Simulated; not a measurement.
## AlCu3: spectral function in the small cell's zone

How much of the parent's band structure survives the superstructure in AlCu3?

Method: DFT, LDA, plane-wave PAW, default files, scalar-relativistic, in the first sound run; inputs show where later runs differ.

**1. Starting point**

Symmetry: Pmmn, No. 59, orthorhombic system. The conventional cell has a = 4.173 Å, b = 5.107 Å, c = 4.512 Å, α = 90.00°, β = 90.00°, γ = 90.00°. Nearest to Cu lie 8 Cu at 2.54 to 2.60 Å and 4 Al at 2.57 to 2.60 Å. Nearest to Cu lie 4 Al at 2.55 Å and 8 Cu at 2.58 to 2.60 Å. Nearest to Al lie 12 Cu at 2.55 to 2.60 Å. Farther neighbours are not listed.

**2. Unfolding onto the small cell**

The supercell folds the bands of 4 small cells together. Projecting each state on the small cell's wave vectors undoes that and gives the initial-state part of what angle-resolved photoemission maps, without matrix elements.

Contents of input.yaml:

```yaml
crystal:
  lattice:
    - [4.1725144, 0.0, 0.0]
    - [0.0, 5.10701746, 0.0]
    - [0.0, 0.0, 4.51171531]
  atoms:
    - { symbol: Cu, position: [0.5, 0.75094031, 0.83993532] }
    - { symbol: Cu, position: [0.5, 0.24905969, 0.83993532] }
    - { symbol: Cu, position: [0.0, 0.74905969, 0.16006468] }
    - { symbol: Cu, position: [0.0, 0.25094031, 0.16006468] }
    - { symbol: Cu, position: [0.5, 0.0, 0.33732505] }
    - { symbol: Cu, position: [0.0, 0.5, 0.66267495] }
    - { symbol: Al, position: [0.5, 0.5, 0.33889] }
    - { symbol: Al, position: [0.0, 0.0, 0.66111] }
kpoints:
  mp_grid: { grid: [8, 8, 8] }
  band_path:
    path:
      - [0.0, 0.0, 0.0]
      - [0.5, 0.0, 0.0]
      - [0.5, 0.5, 0.0]
      - [0.0, 0.5, 0.0]
      - [0.0, 0.0, 0.0]
      - [0.0, 0.0, 0.5]
      - [0.5, 0.0, 0.5]
      - [0.5, 0.5, 0.5]
      - [0.0, 0.5, 0.5]
      - [0.0, 0.0, 0.5]
    npoints: 5
scf:
  occupations: { method: fermi_dirac, width: 0.05 }
  n_extra_bands: 11
hamiltonian:
  xc: lda
  pseudopotentials: { kind: paw }
output:
  forces: true
  stress: true
  dos:
    projected: true
    de: 0.05
    e_range: [-30, 12]
    nscf_kmesh: { grid: [12, 10, 10] }
  fatbands: true
  eigenstates:
    kpoints:
      - [0.0, 0.0, 0.0]
      - [0.0, 0.08270833, 0.0421855]
      - [0.0, 0.16541667, 0.084371]
      - [0.0, 0.248125, 0.1265565]
      - [0.0, 0.33083333, 0.168742]
      - [0.0, 0.41354167, 0.2109275]
      # [... 48 more points ...]
      - [0.5, -0.283195, -0.07191983]
      - [0.5, -0.338334, 0.012451]
    e_range: [-9.0, 4.0]
    unfold: { supercell_matrix: [[0, 0, 1], [2, 0, 0], [1, 2, 0]] }
```

Run with:

```
dft run input.yaml --threads 4 --pin off --max-ram 10240MiB --backend cpu --events-out ev --progress --plain --runs-dir out
```

Numbers of over 12 decimals in the logs are rounded to 6 here.

Log:

```text
scf.n_extra_bands = 11 over 60 filled bands (N_el = 120.0): the run solves 71 bands
Engine: dft, x86_64-unknown-linux-gnu
Pseudopotentials: kind: paw
Pseudopotential: Cu, paw, valence charge 19, recommended cutoff 420 eV (normal), Cu.paw
Pseudopotential: Al, paw, valence charge 3, recommended cutoff 420 eV (normal), Al.paw
Functional definition: SPW92
  exchange = slater_x
  correlation = pw_c
Crystal: 8 atoms, lattice volume = 96.141 Å³
Basis set: ecut = 420 eV, 1875 PW (Γ)
Bands: 71, of which v1, the nominal top of the filled ones, is band 60 counted from 1 (59 counted from 0)
Symmetry: 8 space group operations
Space group: Pmmn (ITA 59), of the structure as read, at distance tolerance 4.6e-5 Å
k-points: 125 of 512
Non-local potential: Cu, projectors of the file, l = 0: 3, l = 1: 2, l = 2: 3, l = 3: 1
Non-local potential: Al, projectors of the file, l = 0: 2, l = 1: 2, l = 2: 1
PAW form: soft (Blöchl's): semilocal exchange-correlation on the pseudo side does not see the compensation charge
PAW frozen core: Cu, regenerated for the run's functional, and the local potential with it (the file was generated under x = pbe(κ = 0.804, μ = 0.219515), c = pbe(β = 0.066725))
PAW frozen core: Al, regenerated for the run's functional, and the local potential with it (the file was generated under x = pbe(κ = 0.804, μ = 0.219515), c = pbe(β = 0.066725))
PAW one-centre angular grid: Cu, 590 points (default); XC on 64 Gauss nodes
PAW one-centre angular grid: Al, 110 points (default); XC on 64 Gauss nodes
Initial density: superposition of atomic densities (neutral atoms: chi_scale 0, normalization atom), corrected by the library's trained network
Initial wavefunctions: pseudopotential atomic-orbital guess
Functional: x = slater, c = lda
SCF iter   1: F=—  HF=-40361.735445 eV  |F-HF|=—  |Δ(HF+E_count)|=         —  Δρ=1.62e-2  dr2=1.03e-1  ethr=1.77e-3  ⟨swp⟩=5.5  Hψ=32213  notcnv=0  defer=127
preconditioner: auto → Kerker (q_TF=auto, 2.831 Å⁻¹)  [metal: Δε(μ)=0.008 eV  Ē_g=8.476 eV  σ=0.050 eV  W_gap=0.04  n_scr=34 (ndim 8)  ℏωp=32.1 eV  f_vac=0.000  D(μ)=2.64/eV (n_scr^D=18)]
SCF iter   2: F=—  HF=-40361.706921 eV  |F-HF|=—  |Δ(HF+E_count)|=   2.85e-2  Δρ=2.36e-3  dr2=5.82e-3  ethr=8.54e-5  ⟨swp⟩=2.0  Hψ=15345  notcnv=0  defer=417
SCF iter   3: F=—  HF=-40361.705335 eV  |F-HF|=—  |Δ(HF+E_count)|=   1.59e-3  Δρ=2.14e-3  dr2=2.73e-3  ethr=4.85e-6  ⟨swp⟩=2.1  Hψ=12193  notcnv=0  defer=417
SCF iter   4: F=—  HF=-40361.704575 eV  |F-HF|=—  |Δ(HF+E_count)|=   7.61e-4  Δρ=3.96e-4  dr2=2.50e-4  ethr=2.27e-6  ⟨swp⟩=1.9  Hψ=10760  notcnv=0  defer=417
SCF iter   5: F=—  HF=-40361.704507 eV  |F-HF|=—  |Δ(HF+E_count)|=   6.80e-5  Δρ=1.56e-4  dr2=1.55e-5  ethr=2.08e-7  ⟨swp⟩=2.0  Hψ=12878  notcnv=0  defer=417
SCF iter   6: F=—  HF=-40361.704507 eV  |F-HF|=—  |Δ(HF+E_count)|=   6.34e-7  Δρ=8.41e-5  dr2=4.33e-6  ethr=1.30e-8  ⟨swp⟩=2.0  Hψ=15971  notcnv=0  defer=417
SCF iter   7: F=—  HF=-40361.704507 eV  |F-HF|=—  |Δ(HF+E_count)|=   2.67e-8  Δρ=2.80e-5  dr2=7.23e-7  ethr=3.60e-9  ⟨swp⟩=2.0  Hψ=12453  notcnv=0  defer=417
SCF iter   8: F=-40361.704507 eV  HF=-40361.704507 eV  |F-HF|=8.45e-8  |Δ(HF+E_count)|=   1.51e-7  Δρ=7.23e-6  dr2=7.30e-8  ethr=8.33e-11  ⟨swp⟩=6.9  Hψ=39238  notcnv=0
SCF 1 converged in 8 iterations: F = -40361.704507 eV  dr2 = 7.30e-8
  greatest PAW one-centre occupation: 1.000 electrons in one spin orbital (limit 2), on the Cu atom at site 2 (counted from 0), in its partial waves of l = 0
NSCF: frozen V_eff on 46 k-points
NSCF: frozen V_eff on 252 k-points
[...]
SCF converged after 8 iterations
Free energy (F): -40361.704507 eV
Harris-Foulkes:  -40361.704507 eV  (|F-HF|=8.45e-8)
Internal energy: -40361.683479 eV  (E = F + TS)
E sigma→0 (E₀):  -40361.693993 eV
Entropy (-TS):   -0.021028 eV (-2.629 meV/atom)
Fermi energy:    15.100925 eV
--- Per-component energies (eV) ---
  E_band       = -2328.721357
  E_kinetic    = 1854.790818
  E_local      = -27874.194014  (includes V_loc(G=0)·N_el)
  E_nonlocal   = 2376.101862
  E_hartree    = 12389.321030
  E_xc         = -618.824908
  E_vxc        = -759.231944  (∫ρ·V_xc dr)
  E_paw        = -10437.537581  (= ΣΔE_a)
  E_vpaw       = -2704.842241  (= ΣTr[D̂ρ^β])
  E_aug_tail   = 0.001194  (compensation charges beyond the density's cutoff)
  E_ewald      = -18054.151273
  E_core_change = 2.809394  (= ΣΔE_core)
  E_smearing   = -0.021028  (= −TS)
  E_closure    = -0.000000  (closes the sum)
  Σ components = -40361.704507   (vs F -40361.704507, Δ=0.00e0)
--- Forces (eV/Å), atoms counted from 1 ---
  atom   1  Cu    -0.00000000     0.01082095    -0.01940116
  atom   2  Cu     0.00000000    -0.01082095    -0.01940116
  atom   3  Cu     0.00000000    -0.01082095     0.01940116
  atom   4  Cu    -0.00000000     0.01082095     0.01940116
  atom   5  Cu    -0.00000000     0.00000000    -0.09332538
  atom   6  Cu     0.00000000     0.00000000     0.09332538
  atom   7  Al     0.00000000     0.00000000    -0.03595409
  atom   8  Al    -0.00000000     0.00000000     0.03595409
  max |Σ_I F_I| component: 2.08e-17 eV/Å
--- Stress (GPa, compression-positive) ---
       -5.871038       0.000000       0.000000
        0.000000      -6.254392      -0.000000
        0.000000      -0.000000      -6.704384
  P = ⅓ Tr σ = -6.2766 GPa (-62.766 kbar)
--- Band table (eV; the first three rows and the last of 125) ---
  k-point 0: bands = [... 56 lower, 12.9103, 13.4866, 13.8819, 14.6288, 16.7701, 18.3088, 18.7301, 19.0688, ... 7 higher]
  k-point 1: bands = [... 56 lower, 13.0313, 13.2065, 13.8632, 15.5971, 16.8016, 17.2632, 17.5300, 19.4524, ... 7 higher]
  k-point 2: bands = [... 56 lower, 12.8856, 13.8184, 13.9931, 16.1635, 16.1877, 16.7661, 17.3597, 18.3718, ... 7 higher]
  k-point 124: bands = [... 56 lower, 12.7949, 12.7949, 13.1102, 13.1102, 13.1999, 13.1999, 21.8511, 21.8511, ... 7 higher]
```

Run time: 31 s. Hardware: 4 threads of Intel Xeon Platinum 8488C (Sapphire Rapids), shared host; peak memory 1.1 GiB; 2 min of CPU time.

This step gave:

* free energy: -40361.7045 eV
* energy at zero smearing: -40361.6940 eV
* smearing term TS: 0.02103 eV
* Fermi energy: 15.10 eV
* symmetry operations: 8
* pressure: -6.277 GPa
* zero of energy: Fermi level
* share of occupied states in no projected shell: 0.0125 of the occupied states in the window
* DOS at the Fermi level: 2.551 states/eV/cell

A(k,E), total over k along the path and E. Zero: Fermi level.

Ten even steps from '_' (0.02 eV⁻¹) to '@' (3.78 eV⁻¹), each cell a mean:
```
________::__________........______________________..====--::
____..::::________..::__......____..________________....__..
::::........______::::____::..::::..______________________==
______..__..______==..____..____________________________....
______..____..__..::____________________________________::__
____..______..::::..________..________________________..::__
____..______......__..______....____________________..--____
__..________..::..__..________..__________________..==::____
..::______..::..______..______....______________..----..____
--::....::------::....::::::....--::::....::::::====--::::::
@@**++++++++====++**++++********##@@######****########++====
@@@@%%%%**++++++++++++++**##%%@@@@@@@@%%%%########******++++
**######********++++++++************##%%%%%%%%##++==--==++**
----++++++++++++************++==----======++++++++++++**##@@
::::::====++++++****++++====--::::::............::::--==++++
............----::::--::......::......__________::==--::....
__..______......______::________________________::..________
__________..__________....________....________::--__________
________..______________..__________..________--____________
________..______________..____________..____--::____________
________..________________..__________....::--______________
______..__________________..____________++==________________
```
Columns: k along the path (Å⁻¹) from 0 to 6.83 (not evenly spaced); rows upwards: E (eV) from -8.69 to 3.03.

The electronic bands at the labelled points (eV, zero at the Fermi level; # counts the bands kept):

| point | #33 | #34 | #35 | #36 | #37 | #38 | #39 | #40 |
| --- | --- | --- | --- | --- | --- | --- | --- | --- |
| Γ | -2.18 | -1.60 | -1.21 | -0.46 | 1.68 | 3.22 | 3.64 | 3.98 |
| 0.40 of the way | -2.14 | -1.74 | -1.11 | -0.54 | 1.71 | 2.04 | 3.67 | 3.88 |
| X | -1.35 | -1.35 | -0.81 | -0.81 | -0.55 | -0.55 | 2.49 | 2.49 |
| 0.40 of the way | -1.91 | -1.91 | -0.81 | -0.81 | 1.16 | 1.16 | 2.57 | 2.57 |
| S | -2.33 | -2.33 | 0.88 | 0.88 | 1.04 | 1.04 | 3.04 | 3.04 |
| 0.60 of the way | -1.21 | -1.21 | 0.01 | 0.01 | 0.76 | 0.76 | 3.78 | 3.78 |
| Y | -0.32 | -0.32 | 0.35 | 0.35 | 0.67 | 0.67 | 2.19 | 2.19 |
| 0.60 of the way | -1.52 | -1.37 | -0.35 | -0.16 | 1.72 | 2.02 | 2.21 | 2.78 |
| Γ | -2.18 | -1.60 | -1.21 | -0.46 | 1.68 | 3.22 | 3.64 | 3.98 |
| 0.60 of the way | -2.12 | -1.29 | -0.75 | 0.66 | 0.72 | 1.73 | 2.73 | 2.78 |
| Z | -1.61 | -1.32 | -0.48 | 0.07 | 0.67 | 1.07 | 1.83 | 2.92 |
| 0.60 of the way | -1.88 | -1.74 | -1.59 | -1.48 | -0.47 | -0.30 | 3.10 | 3.18 |
| U | -2.26 | -2.26 | -1.19 | -1.19 | -0.86 | -0.86 | 2.61 | 2.61 |
| 0.60 of the way | -2.23 | -2.23 | -1.87 | -1.87 | -1.62 | -1.62 | 4.45 | 4.45 |
| R | -2.30 | -2.30 | -1.98 | -1.98 | -1.89 | -1.89 | 6.76 | 6.76 |
| 0.60 of the way | -2.25 | -2.25 | -0.01 | -0.01 | 0.15 | 0.15 | 5.43 | 5.43 |
| T | -2.28 | -2.28 | 2.22 | 2.22 | 2.47 | 2.47 | 2.62 | 2.62 |
| 0.40 of the way | -2.25 | -2.20 | 1.38 | 1.53 | 1.86 | 2.30 | 2.32 | 3.03 |
| Z | -1.61 | -1.32 | -0.48 | 0.07 | 0.67 | 1.07 | 1.83 | 2.92 |

Of the projections kept (Cu s, Cu d, Al s, Al p, not projected), the largest for each band there; the rest of the weight can lie on other orbitals:

| point | #33 | #34 | #35 | #36 | #37 | #38 | #39 | #40 |
| --- | --- | --- | --- | --- | --- | --- | --- | --- |
| Γ | Cu d 1.00 | Cu d 0.51 | Cu d 0.67 | Cu d 0.36 | Cu s 0.53 | Al p 0.75 | not projected 0.76 | not projected 0.43 |
| X | Al p 0.63 | Al p 0.63 | Cu d 0.31 | Cu d 0.31 | Cu d 0.42 | Cu d 0.42 | Cu s 0.58 | Cu s 0.58 |
| S | Cu d 0.94 | Cu d 0.94 | not projected 0.47 | not projected 0.47 | Al p 0.64 | Al p 0.64 | Cu s 0.30 | Cu s 0.30 |
| Y | Cu s 0.31 | Cu s 0.31 | Al p 0.57 | Al p 0.57 | Al p 0.39 | Al p 0.39 | Cu s 0.44 | Cu s 0.44 |
| Γ | Cu d 1.00 | Cu d 0.51 | Cu d 0.67 | Cu d 0.36 | Cu s 0.53 | Al p 0.75 | not projected 0.76 | not projected 0.43 |
| Z | Cu d 0.44 | Cu d 0.64 | Cu s 0.36 | Cu s 0.34 | not projected 0.57 | Al p 0.66 | Al s 0.38 | Cu s 0.57 |

Peaks of A(k,E) at the labelled points: for each region the eleven nearest the zero at most, each over 6 % of that point's highest, and the highest may be left out; weight and spread sum the levels within three half widths or 0.3 eV, so near peaks share levels. Peaks of the spectral function:

| point | weight on | E (eV) | A (1/eV) | weight near the peak | rms spread of levels (eV) |
| --- | --- | --- | --- | --- | --- |
| Γ | total | -6.33 | 0.575 | 0.315 | 0.039 |
| Γ | total | -4.93 | 1.126 | 0.993 | 0.272 |
| Γ | total | -3.93 | 1.604 | 2.308 | 0.357 |
| Γ | total | -3.35 | 3.46 | 3.836 | 0.323 |
| Γ | total | -2.67 | 4.156 | 4.577 | 0.25 |
| Γ | total | 1.67 | 1.322 | 0.816 | 0 |
| M | total | -5.81 | 0.869 | 0.406 | 0 |
| M | total | -4.73 | 2.126 | 2.799 | 0.338 |
| M | total | -4.27 | 2.105 | 2.054 | 0.293 |
| M | total | -3.59 | 3.068 | 2.635 | 0.239 |
| M | total | -2.31 | 2.038 | 1.439 | 0.235 |
| M | total | -1.57 | 1.171 | 0.874 | 0.142 |
| M | total | -1.37 | 1.187 | 0.874 | 0.142 |
| M | total | -0.47 | 0.913 | 0.9 | 0.275 |
| M | total | 0.07 | 0.885 | 0.965 | 0.343 |
| K | total | -4.93 | 2.044 | 2.789 | 0.235 |
| K | total | -4.45 | 3.498 | 3.569 | 0.296 |
| K | total | -3.53 | 2.422 | 2.013 | 0.259 |
| K | total | -2.73 | 2.516 | 2.747 | 0.287 |
| K | total | -0.15 | 0.338 | 0.185 | 0.273 |
| K | total | 1.01 | 1.873 | 2.494 | 0.236 |
| K | total | 1.31 | 2.265 | 2.603 | 0.264 |
| A | total | -8.57 | 3.112 | 1.945 | 0 |
| A | total | -3.75 | 4.03 | 4.023 | 0.303 |
| A | total | -3.27 | 3.064 | 5.484 | 0.424 |
| A | total | -2.79 | 3.864 | 4.189 | 0.295 |
| A | total | -0.79 | 0.329 | 0.232 | 0.275 |
| L | total | -5.17 | 1.919 | 1.693 | 0.161 |
| L | total | -4.91 | 1.981 | 1.693 | 0.161 |
| L | total | -4.13 | 2.68 | 1.738 | 0.096 |
| L | total | -2.73 | 3.146 | 3.676 | 0.295 |
| L | total | -2.31 | 2.303 | 2.453 | 0.209 |
| L | total | -1.17 | 2.056 | 1.894 | 0.165 |
| L | total | -0.89 | 2.071 | 1.894 | 0.165 |
| L | total | 2.63 | 2.856 | 1.797 | 0.018 |
| H | total | -4.21 | 4.038 | 4.401 | 0.266 |
| H | total | -3.21 | 2.684 | 3.006 | 0.379 |
| H | total | -2.33 | 1.837 | 1.446 | 0.194 |
| H | total | 1.85 | 2.798 | 1.706 | 0 |

The DOS has structure finer than the step of the table below, so its rows give means over 0.5 eV, whole bins alone (the curve runs from -12.1 to 6.08 eV). Peaks (eV: height): total -4.22: 30.9, -3.52: 25.9, -2.62: 26.4; Cu 3d -4.22: 28.8, -3.52: 24.7, -2.62: 25.3; Al 3p -6.22: 0.921, -4.62: 0.918, -4.22: 1.22, -0.23: 0.957; Cu 4s -6.22: 0.777, -5.03: 1.02, 3.08: 1.32, 5.17: 1.02; Al 3s -7.12: 0.637, -5.92: 0.415, -0.12: 0.254, 3.08: 0.499.

* holds the states left over by the projection beside any projected weight of its own. The DOS by E, zero at the Fermi level; means over each step; values in states/eV/cell:

| E (eV) | total | Cu 3d | Al 3p | Cu 4s | Al 3s | Cu 4p* |
| --- | --- | --- | --- | --- | --- | --- |
| -11.0 | 0 | 0 | 0 | 0 | 0 | 0 |
| -10.5 | 0.207 | 3.8e-4 | 0.00881 | 0.155 | 0.0423 | 6.5e-4 |
| -10.0 | 0.519 | 0.00256 | 0.0493 | 0.354 | 0.110 | 0.00221 |
| -9.5 | 0.731 | 0.00881 | 0.103 | 0.448 | 0.166 | 0.00408 |
| -9.0 | 0.928 | 0.0228 | 0.160 | 0.507 | 0.233 | 0.00647 |
| -8.5 | 1.03 | 0.0461 | 0.206 | 0.499 | 0.273 | 0.00857 |
| -8.0 | 1.32 | 0.100 | 0.273 | 0.559 | 0.370 | 0.0129 |
| -7.5 | 1.65 | 0.215 | 0.295 | 0.575 | 0.546 | 0.0199 |
| -7.0 | 1.65 | 0.358 | 0.287 | 0.419 | 0.564 | 0.0228 |
| -6.5 | 1.88 | 0.518 | 0.556 | 0.504 | 0.282 | 0.0199 |
| -6.0 | 3.19 | 1.31 | 0.810 | 0.663 | 0.376 | 0.0312 |
| -5.5 | 4.05 | 2.32 | 0.781 | 0.645 | 0.269 | 0.0334 |
| -5.0 | 7.99 | 6.10 | 0.830 | 0.880 | 0.122 | 0.0546 |
| -4.5 | 16.5 | 14.9 | 0.837 | 0.512 | 0.0566 | 0.125 |
| -4.0 | 19.5 | 18.2 | 0.725 | 0.292 | 0.0998 | 0.196 |
| -3.5 | 22.4 | 21.4 | 0.647 | 0.167 | 0.0792 | 0.148 |
| -3.0 | 23.4 | 22.6 | 0.372 | 0.181 | 0.104 | 0.121 |
| -2.5 | 21.4 | 20.5 | 0.348 | 0.307 | 0.153 | 0.118 |
| -2.0 | 5.87 | 4.53 | 0.607 | 0.406 | 0.196 | 0.135 |
| -1.5 | 3.14 | 1.60 | 0.822 | 0.375 | 0.176 | 0.168 |
| -1.0 | 2.86 | 1.16 | 0.909 | 0.387 | 0.190 | 0.221 |
| -0.5 | 2.52 | 0.760 | 0.886 | 0.378 | 0.201 | 0.296 |
| 0.0 | 2.55 | 0.616 | 0.905 | 0.413 | 0.227 | 0.384 |
| 0.5 | 1.99 | 0.407 | 0.772 | 0.311 | 0.160 | 0.337 |
| 1.0 | 1.85 | 0.322 | 0.783 | 0.263 | 0.128 | 0.355 |
| 1.5 | 1.67 | 0.238 | 0.658 | 0.270 | 0.120 | 0.383 |
| 2.0 | 1.09 | 0.132 | 0.343 | 0.223 | 0.121 | 0.273 |
| 2.5 | 1.25 | 0.132 | 0.291 | 0.365 | 0.182 | 0.278 |
| 3.0 | 2.82 | 0.267 | 0.471 | 1.14 | 0.441 | 0.511 |
| 3.5 | 3.26 | 0.248 | 0.735 | 1.08 | 0.359 | 0.837 |
| 4.0 | 2.83 | 0.174 | 0.688 | 0.854 | 0.218 | 0.897 |
| 4.5 | 2.73 | 0.132 | 0.628 | 0.800 | 0.202 | 0.968 |
| 5.0 | 3.09 | 0.119 | 0.669 | 0.916 | 0.210 | 1.18 |
| 5.5 | 3.25 | 0.0976 | 0.639 | 0.869 | 0.192 | 1.46 |

This run's widths, added to any smearing of the DOS itself: Gaussian 0.35 eV, Lorentzian 0.1 eV plus 0.05 an eV of depth. The intensity by binding energy, zero at the Fermi level; values in % of the maximum within 13 eV:

| binding energy (eV) | 21.2 eV | 100 eV | 1486.7 eV | 5414.7 eV |
| --- | --- | --- | --- | --- |
| -1.0 | 0.705 | 0.683 | 0.716 | 1.06 |
| -0.5 | 1.01 | 0.960 | 1.03 | 1.74 |
| 0.0 | 3.72 | 3.08 | 3.90 | 12.1 |
| 0.5 | 6.67 | 5.67 | 6.97 | 20.3 |
| 1.0 | 9.12 | 8.25 | 9.49 | 22.6 |
| 1.5 | 13.1 | 12.3 | 13.5 | 25.8 |
| 2.0 | 31.1 | 30.4 | 31.5 | 42.4 |
| 2.5 | 86.6 | 86.4 | 86.8 | 90.0 |
| 3.0 | 99.1 | 99.2 | 99.1 | 98.2 |
| 3.5 | 92.9 | 92.9 | 92.8 | 92.1 |
| 4.0 | 80.1 | 80.0 | 80.2 | 83.8 |
| 4.5 | 64.0 | 63.8 | 64.7 | 74.9 |
| 5.0 | 33.0 | 32.4 | 34.2 | 53.9 |
| 5.5 | 16.2 | 15.3 | 17.2 | 37.4 |
| 6.0 | 9.96 | 8.83 | 10.9 | 32.0 |
| 6.5 | 6.14 | 5.03 | 6.92 | 25.8 |
| 7.0 | 4.87 | 3.41 | 5.55 | 25.3 |
| 7.5 | 3.94 | 2.46 | 4.76 | 26.3 |
| 8.0 | 2.88 | 1.69 | 3.72 | 23.4 |
| 8.5 | 2.14 | 1.20 | 2.94 | 20.2 |
| 9.0 | 1.68 | 0.906 | 2.47 | 18.1 |
| 9.5 | 1.29 | 0.687 | 1.99 | 15.2 |
| 10.0 | 0.935 | 0.518 | 1.48 | 11.4 |
| 10.5 | 0.605 | 0.379 | 0.912 | 6.41 |
| 11.0 | 0.377 | 0.284 | 0.493 | 2.63 |
| 11.5 | - | 0.234 | 0.340 | 1.42 |
| 12.0 | - | 0.200 | 0.269 | 0.965 |

Maxima picked by a test of local sharpness, so broad peaks and shoulders can be missing; peaks within 0.45 eV of a curve's cut are left out. Valence peaks, by row:

| photon energy (eV) | binding energy (eV) | height (% of the maximum within 13 eV) | main shell | its share (%) |
| --- | --- | --- | --- | --- |
| 21.2 | 4.15 | 81.24 | Cu 3d | 98.66 |
| 21.2 | 2.85 | 100 | Cu 3d | 99.11 |
| 100 | 4.15 | 81.1 | Cu 3d | 99.44 |
| 100 | 2.85 | 100 | Cu 3d | 99.71 |
| 1487 | 4.15 | 81.5 | Cu 3d | 98.1 |
| 1487 | 2.85 | 100 | Cu 3d | 98.86 |
| 5415 | 7.35 | 26.44 | Cu 4s | 55.88 |
| 5415 | 4.15 | 86.6 | Cu 3d | 84.05 |
| 5415 | 2.8 | 100 | Cu 3d | 89.86 |

(Part 1 of 2 ends here.)

[Logs are printed without paths, hosts, clocks, repeated set-up lines and the standing remarks that a program may print on its own settings, such as how far it seeks lower states.]

[Hosts, paths, dates, database ids (printed as entryN), source tags and the programs' standing remarks are cut or masked in the printed files.]

[Maps of the electrostatic potential energy from the program leave out the sawtooth potential of an applied field or a dipole correction, so their vacuum need not be flat; work functions include it.]
